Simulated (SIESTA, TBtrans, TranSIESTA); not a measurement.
# Transport through point contact of two Ag(111) tips, apexes (Ag and Ag) 2.93 Å apart as built, 3 x 3 cell (relaxed at zero bias, lead layers held), part 3 of 4

The experiment to be met: in break junctions of the monovalent metals, Ag among them, the last plateau before tunnelling lies close to 1 G0 and is taken as a one-atom contact (Quantum properties of atomic-sized conductors (review, 2002), arXiv cond-mat/0208239). A study of how the conductance of point contact of two Ag(111) tips, apexes (Ag and Ag) 2.93 Å apart as built, 3 x 3 cell (relaxed at zero bias, lead layers held) changes with the level of theory. The current runs along the third cell vector; the first and last atoms are layers of the leads.

SIESTA 5.4.2, TBtrans 5.4.2 and TranSIESTA 5.4.2; PBE, numerical atomic orbitals (SZP), PseudoDojo norm-conserving files converted to PSML; other levels are named step by step (the session's first sound run).

So far, transmission at the Fermi level: step 5 (T(E) at 0 V, case PBE, SZP, periodic) 0.838; step 7 (case basis SZ) 0.782. Also open channels of the lead: step 5 7.69.

**8. The junction at zero bias, case basis DZP**

This step: PBE, numerical atomic orbitals (DZP), PseudoDojo norm-conserving files converted to PSML; periodic run of the junction (SIESTA 5.4.2).

Changed here: basis DZP. A smaller basis is cheaper as a rule and a larger one more complete; the conductance shows what that is worth. The electrode was run again at this level first.

DEV.fdf reads:

```
SystemLabel DEV
NumberOfAtoms 71
NumberOfSpecies 1
%block ChemicalSpeciesLabel
  1 47 Ag
%endblock ChemicalSpeciesLabel
LatticeConstant 1.0 Ang
%block LatticeVectors
  8.803479 0.000000 0.000000
  4.401740 7.624037 0.000000
  0.000000 0.000000 26.650436
%endblock LatticeVectors
AtomicCoordinatesFormat Ang
%block AtomicCoordinatesAndAtomicSpecies
  0.000000 0.000000 1.198002 1
  1.467247 2.541346 1.198002 1
  2.934493 5.082691 1.198002 1
  2.934493 0.000000 1.198002 1
  4.401740 2.541346 1.198002 1
  5.868986 5.082691 1.198002 1
  5.868986 0.000000 1.198002 1
  7.336233 2.541346 1.198002 1
  8.803479 5.082691 1.198002 1
  1.467247 0.847115 3.594005 1
  2.934493 3.388461 3.594005 1
  4.401740 5.929806 3.594005 1
  4.401740 0.847115 3.594005 1
  5.868986 3.388461 3.594005 1
  7.336233 5.929806 3.594005 1
  7.336233 0.847115 3.594005 1
  8.803479 3.388461 3.594005 1
  10.270726 5.929806 3.594005 1
  2.934493 1.694230 5.990009 1
  4.401740 4.235576 5.990009 1
  5.868986 6.776922 5.990009 1
  5.868986 1.694230 5.990009 1
  7.336233 4.235576 5.990009 1
  8.803479 6.776922 5.990009 1
  8.803479 1.694230 5.990009 1
  10.270726 4.235576 5.990009 1
  11.737973 6.776922 5.990009 1
  4.468907 2.580124 8.204099 1
  7.268865 2.580839 8.204599 1
  5.869507 5.004601 8.204599 1
  5.869052 3.388498 10.486435 1
  5.866764 3.387178 13.755552 1
  4.467588 2.579364 16.045371 1
  7.261812 2.579331 16.045026 1
  5.864672 4.999250 16.045025 1
  2.934493 1.694230 18.264423 1
  4.401740 4.235576 18.264423 1
  5.868986 6.776922 18.264423 1
  5.868986 1.694230 18.264423 1
  7.336233 4.235576 18.264423 1
  8.803479 6.776922 18.264423 1
  8.803479 1.694230 18.264423 1
  10.270726 4.235576 18.264423 1
  11.737973 6.776922 18.264423 1
  0.000000 0.000000 20.660427 1
  1.467247 2.541346 20.660427 1
  2.934493 5.082691 20.660427 1
  2.934493 0.000000 20.660427 1
  4.401740 2.541346 20.660427 1
  5.868986 5.082691 20.660427 1
  5.868986 0.000000 20.660427 1
  7.336233 2.541346 20.660427 1
  8.803479 5.082691 20.660427 1
  1.467247 0.847115 23.056430 1
  2.934493 3.388461 23.056430 1
  4.401740 5.929806 23.056430 1
  4.401740 0.847115 23.056430 1
  5.868986 3.388461 23.056430 1
  7.336233 5.929806 23.056430 1
  7.336233 0.847115 23.056430 1
  8.803479 3.388461 23.056430 1
  10.270726 5.929806 23.056430 1
  2.934493 1.694230 25.452434 1
  4.401740 4.235576 25.452434 1
  5.868986 6.776922 25.452434 1
  5.868986 1.694230 25.452434 1
  7.336233 4.235576 25.452434 1
  8.803479 6.776922 25.452434 1
  8.803479 1.694230 25.452434 1
  10.270726 4.235576 25.452434 1
  11.737973 6.776922 25.452434 1
%endblock AtomicCoordinatesAndAtomicSpecies
XC.Functional GGA
XC.Authors PBE
PAO.BasisSize DZP
PAO.EnergyShift 0.01 Ry
PAO.SplitNorm 0.15
Mesh.Cutoff 300 Ry
ElectronicTemperature 300 K
Spin non-polarized
MaxSCFIterations 200
SCF.MustConverge true
SCF.DM.Tolerance 0.0001
SCF.H.Tolerance 0.001 eV
SCF.Mixer.Method Pulay
SCF.Mixer.Weight 0.05
SCF.Mixer.History 10
WriteMullikenPop 1
%block kgrid.MonkhorstPack
  4 0 0 0.0
  0 4 0 0.0
  0 0 2 0.0
%endblock kgrid.MonkhorstPack
%block TS.Elecs
  Left
  Right
%endblock TS.Elecs
%block TS.Elec.Left
  HS ELEC.TSHS
  chemical-potential Left
  semi-inf-direction -A3
  electrode-position 1
  bulk false
  Eta 0.0001 eV
  Out-of-core true
  tbt.Out-of-core false
%endblock TS.Elec.Left
%block TS.Elec.Right
  HS ELEC.TSHS
  chemical-potential Right
  semi-inf-direction +A3
  electrode-position end -1
  bulk false
  Eta 0.0001 eV
  Out-of-core true
  tbt.Out-of-core false
%endblock TS.Elec.Right
%block TS.ChemPots
  Left
  Right
%endblock TS.ChemPots
%block TS.ChemPot.Left
  mu V/2
  contour.eq
    begin
      C-Left
      T-Left
    end
%endblock TS.ChemPot.Left
%block TS.Contour.C-Left
  part circle
  from -110.0 eV + V/2 to -10 kT + V/2
  points 40
  method g-legendre
%endblock TS.Contour.C-Left
%block TS.Contour.T-Left
  part tail
  from prev to inf
  points 10
  method g-fermi
%endblock TS.Contour.T-Left
%block TS.ChemPot.Right
  mu -V/2
  contour.eq
    begin
      C-Right
      T-Right
    end
%endblock TS.ChemPot.Right
%block TS.Contour.C-Right
  part circle
  from -110.0 eV - V/2 to -10 kT - V/2
  points 40
  method g-legendre
%endblock TS.Contour.C-Right
%block TS.Contour.T-Right
  part tail
  from prev to inf
  points 10
  method g-fermi
%endblock TS.Contour.T-Right
TS.Elecs.Neglect.Principal true
TS.Contours.Eq.Pole 2.5 eV
%block TS.Contours.nEq
  neq
%endblock TS.Contours.nEq
%block TS.Contour.nEq.neq
  part line
  from -|V|/2 - 5 kT to |V|/2 + 5 kT
  delta 0.02 eV
  method mid-rule
%endblock TS.Contour.nEq.neq
SaveElectrostaticPotential true
DM.UseSaveDM true
SolutionMethod diagon
TS.HS.Save true
```

Launch:

```console
> OMP_NUM_THREADS=1 mpirun -n 8 siesta DEV.fdf > dzp.scf0.out
```

The log of the run:

```text
[...]
initatomlists: Number of atoms, orbitals, and projectors:     71  1349  1278
siesta: k-grid: Number of k-points = 23
Attempting to read DM from file... Failed...
InitMesh: MESH = 80 x 80 x 288 = 1843200
[...]
iscf     Eharris(eV)        E_KS(eV)     FreeEng(eV)     dDmax    Ef(eV) dHmax(eV)
[...]
scf:   19  -299401.362623  -299401.362619  -299401.407900  0.000124 -2.585155  0.002718
   scf:   20  -299401.362642  -299401.362631  -299401.407903  0.000186 -2.585495  0.002647
   scf:   21  -299401.362649  -299401.362640  -299401.407905  0.000153 -2.585860  0.001773
   scf:   22  -299401.362647  -299401.362644  -299401.407906  0.000072 -2.586076  0.000537
[...]
SCF Convergence by DM+H criterion
max |DM_out - DM_in|         :     0.0000721142
max |H_out - H_in|      (eV) :     0.0005372537
SCF cycle converged after 22 iterations
siesta:         Total = -299401.362644
siesta:         Fermi =      -2.586076
dhscf: Vacuum level (max, mean) =    1.359666    1.181431 eV
Job completed
```

Elapsed: 26 min, on 8 MPI ranks of Arm Neoverse N1, shared host; peak memory 2.2 GiB.

The largest force on an atom between the electrode layers is 0.41 eV/Å; atoms there that the relaxation held count too.

**9. Transmission at zero bias, case basis DZP**

This step: PBE, numerical atomic orbitals (DZP), PseudoDojo norm-conserving files converted to PSML; Hamiltonian of the periodic cell between leads' self-energies (TBtrans 5.4.2).

TBT.fdf reads:

```
TS.Voltage 0 eV
TBT.HS DEV.TSHS
%block TBT.k
  4 0 0 0.0
  0 4 0 0.0
  0 0 1 0.0
%endblock TBT.k
%block TBT.Contour.line
  from -1.02 eV to 1.02 eV
  delta 0.04 eV
  method mid-rule
%endblock TBT.Contour.line
TBT.T.Bulk true
TBT.DOS.Gf true
TBT.T.Eig 5
TBT.Elecs.Eta 0.0001 eV
%include DEV.fdf
```

Launch:

```console
> OMP_NUM_THREADS=1 mpirun -n 8 tbtrans TBT.fdf > dzp.tbt0.out
```

The log of the run:

```text
[set-up: chosen lines alone; mixer, timer, moment and ruler lines and repeats of a warning are left out throughout]
                           *  WELCOME TO TBtrans  *
reinit: Reading from file TBT.fdf
reinit: System Label: DEV
tbt: Number of transport k-points = 10
tbt: Electronic temperature (reference)             =  300.0000 K
tbt: No applied bias
tbt:           >> Electrodes <<
tbt: >> Left
tbt:   Chemical shift                               =    0.000000 eV
tbt:   Electronic temperature                       =  300.000000 K
[...]
tbt:   Electronic temperature                       =  300.000000 K
tbt:   Electrode self-energy imaginary Eta          =  0.1000E-03 eV
ts:              >> TBtrans contour <<
 Left principal cell is perfect!
 Right principal cell is perfect!
Region (17): [A]-device
  [ 28 -- 44 ]
  [ 1 -- 27 ]
  [ 28 -- 31 ]
  [ 45 -- 71 ]
  [ 32 -- 44 ]
Region (3): [TRI] device region
tbt: [memory] sum of electrode and sparse: 56.572 MB
tbt: Estimated file size of DEV.TBT.nc: 2.653 MB
[...]
Currents (ensure entire Fermi function window):
Left -> Right, V [V] / I [A]:  0.00000     V /  0.00000     A
Left -> Right, V [V] / P [W]:  0.00000     V /  0.00000     W
```

The job ended after 25 min (8 MPI ranks; peak memory 1.3 GiB).

One spin. The transmission by energy, zero at the Fermi level:

energy (eV), transmission and a bar from the least value:
```
   -1.000      0.421 
   -0.960      0.441 #
   -0.880      0.483 ####
   -0.840      0.504 #####
   -0.800      0.526 #######
   -0.720      0.569 #########
   -0.680      0.591 ###########
   -0.640      0.613 ############
   -0.560      0.657 ###############
   -0.520      0.684 #################
   -0.440      0.736 ####################
   -0.400      0.758 #####################
   -0.360      0.781 #######################
   -0.280      0.801 ########################
   -0.240      0.779 #######################
   -0.200      0.792 ########################
   -0.120      0.877 #############################
   -0.080      0.839 ##########################
   -0.040      0.844 ###########################
    0.000      0.853 ###########################
    0.040      0.862 ############################
    0.080      0.870 ############################
    0.120      0.878 #############################
    0.200      0.892 ##############################
    0.240      0.895 ##############################
    0.280      0.818 #########################
    0.360      0.648 ##############
    0.400      0.641 ##############
    0.440      0.641 ##############
    0.520      0.652 ###############
    0.560      0.660 ###############
    0.640      0.678 ################
    0.680      0.688 #################
    0.720      0.699 ##################
    0.800      0.724 ###################
    0.840      0.737 ####################
    0.880      0.750 #####################
    0.960      0.778 #######################
    1.000      0.791 #######################
```

The conductance is 0.854 G0, 1.3 % over that of the case PBE, SZP, periodic. At the Fermi level one eigenchannel carries it, with T = 0.85 (means over the transverse mesh).

**10. The junction at zero bias, case functional LDA**

This step: LDA, numerical atomic orbitals (SZP), PseudoDojo norm-conserving files converted to PSML; periodic run of the junction (SIESTA 5.4.2).

Changed here: functional LDA. The functional moves the levels of the channel against the Fermi level. The electrode was run again at this level first.

Edit DEV.fdf of step 8 so:

```diff
@@ -86,5 +86,5 @@
 %endblock AtomicCoordinatesAndAtomicSpecies
-XC.Functional GGA
-XC.Authors PBE
-PAO.BasisSize DZP
+XC.Functional LDA
+XC.Authors PW92
+PAO.BasisSize SZP
 PAO.EnergyShift 0.01 Ry
```

Launch:

```console
> OMP_NUM_THREADS=1 mpirun -n 8 siesta DEV.fdf > lda.scf0.out
```

The log of the run:

```text
[...]
initatomlists: Number of atoms, orbitals, and projectors:     71   923  1278
siesta: k-grid: Number of k-points = 23
Attempting to read DM from file... Failed...
InitMesh: MESH = 80 x 80 x 288 = 1843200
[...]
iscf     Eharris(eV)        E_KS(eV)     FreeEng(eV)     dDmax    Ef(eV) dHmax(eV)
[...]
scf:   19  -299310.131078  -299310.131066  -299310.179753  0.000054 -2.952300  0.004801
   scf:   20  -299310.131063  -299310.131065  -299310.179763  0.000104 -2.952696  0.001791
   scf:   21  -299310.131067  -299310.131066  -299310.179764  0.000016 -2.952753  0.001313
   scf:   22  -299310.131087  -299310.131077  -299310.179767  0.000022 -2.952942  0.000726
[...]
SCF Convergence by DM+H criterion
max |DM_out - DM_in|         :     0.0000223656
max |H_out - H_in|      (eV) :     0.0007261102
SCF cycle converged after 22 iterations
siesta:         Total = -299310.131077
siesta:         Fermi =      -2.952942
dhscf: Vacuum level (max, mean) =    1.172987    0.945159 eV
Job completed
```

The job ended after 11 min (8 MPI ranks; peak memory 1.9 GiB).

The largest force on an atom between the electrode layers is 0.89 eV/Å; atoms there that the relaxation held count too.

**11. T(E) at 0 V, case functional LDA**

This step: LDA, numerical atomic orbitals (SZP), PseudoDojo norm-conserving files converted to PSML; Hamiltonian of the periodic cell between leads' self-energies (TBtrans 5.4.2).

TBT.fdf is that of step 9.

Launch:

```console
> OMP_NUM_THREADS=1 mpirun -n 8 tbtrans TBT.fdf > lda.tbt0.out
```

The log of the run:

```text
[set-up: chosen lines alone; mixer, timer, moment and ruler lines and repeats of a warning are left out throughout]
                           *  WELCOME TO TBtrans  *
reinit: Reading from file TBT.fdf
reinit: System Label: DEV
tbt: Number of transport k-points = 10
tbt: Electronic temperature (reference)             =  300.0000 K
tbt: No applied bias
tbt:           >> Electrodes <<
tbt: >> Left
tbt:   Chemical shift                               =    0.000000 eV
tbt:   Electronic temperature                       =  300.000000 K
[...]
tbt:   Electronic temperature                       =  300.000000 K
tbt:   Electrode self-energy imaginary Eta          =  0.1000E-03 eV
ts:              >> TBtrans contour <<
 Left principal cell is perfect!
 Right principal cell is perfect!
Region (17): [A]-device
  [ 28 -- 44 ]
  [ 1 -- 27 ]
  [ 28 -- 31 ]
  [ 45 -- 71 ]
  [ 32 -- 44 ]
Region (2): [TRI] device region
tbt: [memory] sum of electrode and sparse: 29.212 MB
tbt: Estimated file size of DEV.TBT.nc: 1.822 MB
[...]
Currents (ensure entire Fermi function window):
Left -> Right, V [V] / I [A]:  0.00000     V /  0.00000     A
Left -> Right, V [V] / P [W]:  0.00000     V /  0.00000     W
```

Wall time 8.4 min (8 MPI ranks); peak memory 0.8 GiB.

One spin. The transmission by energy, zero at the Fermi level:

energy (eV), transmission and a bar from the least value:
```
   -1.000      0.374 
   -0.920      0.415 ##
   -0.800      0.478 ######
   -0.720      0.522 ########
   -0.600      0.589 ############
   -0.520      0.640 ###############
   -0.440      0.696 ##################
   -0.320      0.768 #######################
   -0.240      0.796 ########################
   -0.160      0.782 #######################
   -0.040      0.825 ##########################
    0.000      0.833 ##########################
    0.040      0.843 ###########################
    0.160      0.871 #############################
    0.240      0.888 ##############################
    0.280      0.896 ##############################
    0.320      0.799 ########################
    0.440      0.643 ###############
    0.520      0.652 ################
    0.600      0.670 #################
    0.720      0.705 ###################
    0.800      0.733 #####################
    0.920      0.781 #######################
    1.000      0.815 #########################
```

The conductance is 0.836 G0, 0.81 % under that of the case PBE, SZP, periodic. At the Fermi level one eigenchannel carries it, with T = 0.83 (means over the transverse mesh).

**12. Transmission at zero bias, case transverse k mesh 1×1**

This step: PBE, numerical atomic orbitals (SZP), PseudoDojo norm-conserving files converted to PSML; Hamiltonian of the periodic cell between leads' self-energies (TBtrans 5.4.2).

Changed here: transverse k mesh 1×1. Tunnelling and scattering vary across the zone, so the transverse mesh is tested.

Edit TBT.fdf of step 11 so:

```diff
@@ -3,4 +3,4 @@
 %block TBT.k
-  4 0 0 0.0
-  0 4 0 0.0
+  1 0 0 0.0
+  0 1 0 0.0
   0 0 1 0.0
```

Launch:

```console
> OMP_NUM_THREADS=1 mpirun -n 8 tbtrans TBT.fdf > gamma.tbt0.out
```

The log of the run:

```text
[set-up: chosen lines alone; mixer, timer, moment and ruler lines and repeats of a warning are left out throughout]
                           *  WELCOME TO TBtrans  *
reinit: Reading from file TBT.fdf
reinit: System Label: DEV
tbt: Number of transport k-points = 1
tbt: Electronic temperature (reference)             =  300.0000 K
tbt: No applied bias
tbt:           >> Electrodes <<
tbt: >> Left
tbt:   Chemical shift                               =    0.000000 eV
tbt:   Electronic temperature                       =  300.000000 K
[...]
tbt:   Electronic temperature                       =  300.000000 K
tbt:   Electrode self-energy imaginary Eta          =  0.1000E-03 eV
ts:              >> TBtrans contour <<
 Left principal cell is perfect!
 Right principal cell is perfect!
Region (17): [A]-device
  [ 28 -- 44 ]
  [ 1 -- 27 ]
  [ 28 -- 31 ]
  [ 45 -- 71 ]
  [ 32 -- 44 ]
Region (2): [TRI] device region
tbt: [memory] sum of electrode and sparse: 30.678 MB
tbt: Estimated file size of DEV.TBT.nc: 195.734 kB
[...]
Currents (ensure entire Fermi function window):
Left -> Right, V [V] / I [A]:  0.00000     V /  0.00000     A
Left -> Right, V [V] / P [W]:  0.00000     V /  0.00000     W
```

It took 51 s on 8 MPI ranks; peak memory 0.81 GiB.

One spin. The transmission by energy, zero at the Fermi level:

| energy (eV) | transmission |
| --- | --- |
| -1.000 | 0.464 |
| -0.960 | 0.496 |
| -0.880 | 0.565 |
| -0.840 | 0.601 |
| -0.800 | 0.638 |
| -0.720 | 0.713 |
| -0.680 | 0.751 |
| -0.640 | 0.789 |
| -0.560 | 0.863 |
| -0.520 | 0.898 |
| -0.440 | 0.960 |
| -0.400 | 0.984 |
| -0.360 | 0.999 |
| -0.280 | 0.970 |
| -0.240 | 0.876 |
| -0.200 | 0.525 |
| -0.120 | 0.122 |
| -0.080 | 0.980 |
| -0.040 | 0.182 |
| 0.000 | 0.0879 |
| 0.040 | 0.0714 |
| 0.080 | 0.0690 |
| 0.120 | 0.0715 |
| 0.200 | 0.0827 |
| 0.240 | 0.0902 |
| 0.280 | 0.0987 |
| 0.360 | 0.119 |
| 0.400 | 0.131 |
| 0.440 | 0.144 |
| 0.520 | 0.174 |
| 0.560 | 0.192 |
| 0.640 | 0.234 |
| 0.680 | 0.259 |
| 0.720 | 0.287 |
| 0.800 | 0.353 |
| 0.840 | 0.392 |
| 0.880 | 0.435 |
| 0.960 | 0.534 |
| 1.000 | 0.591 |

The conductance is 0.150 G0, 0.18 times that of the case PBE, SZP, periodic. That is a thermal mean; T at the Fermi level itself gives 0.0879 G0.

(Part 3 of 4 ends here.)

[Logs are printed without paths, hosts, clocks, repeated set-up lines and the standing remarks that a program may print on its own settings, such as how far it seeks lower states.]

[Hosts, paths, dates, database ids (printed as entryN), source tags and the programs' standing remarks are cut or masked in the printed files.]

[The hand estimate by Mott's formula is printed only where it lies within 25 % of the full integral.]
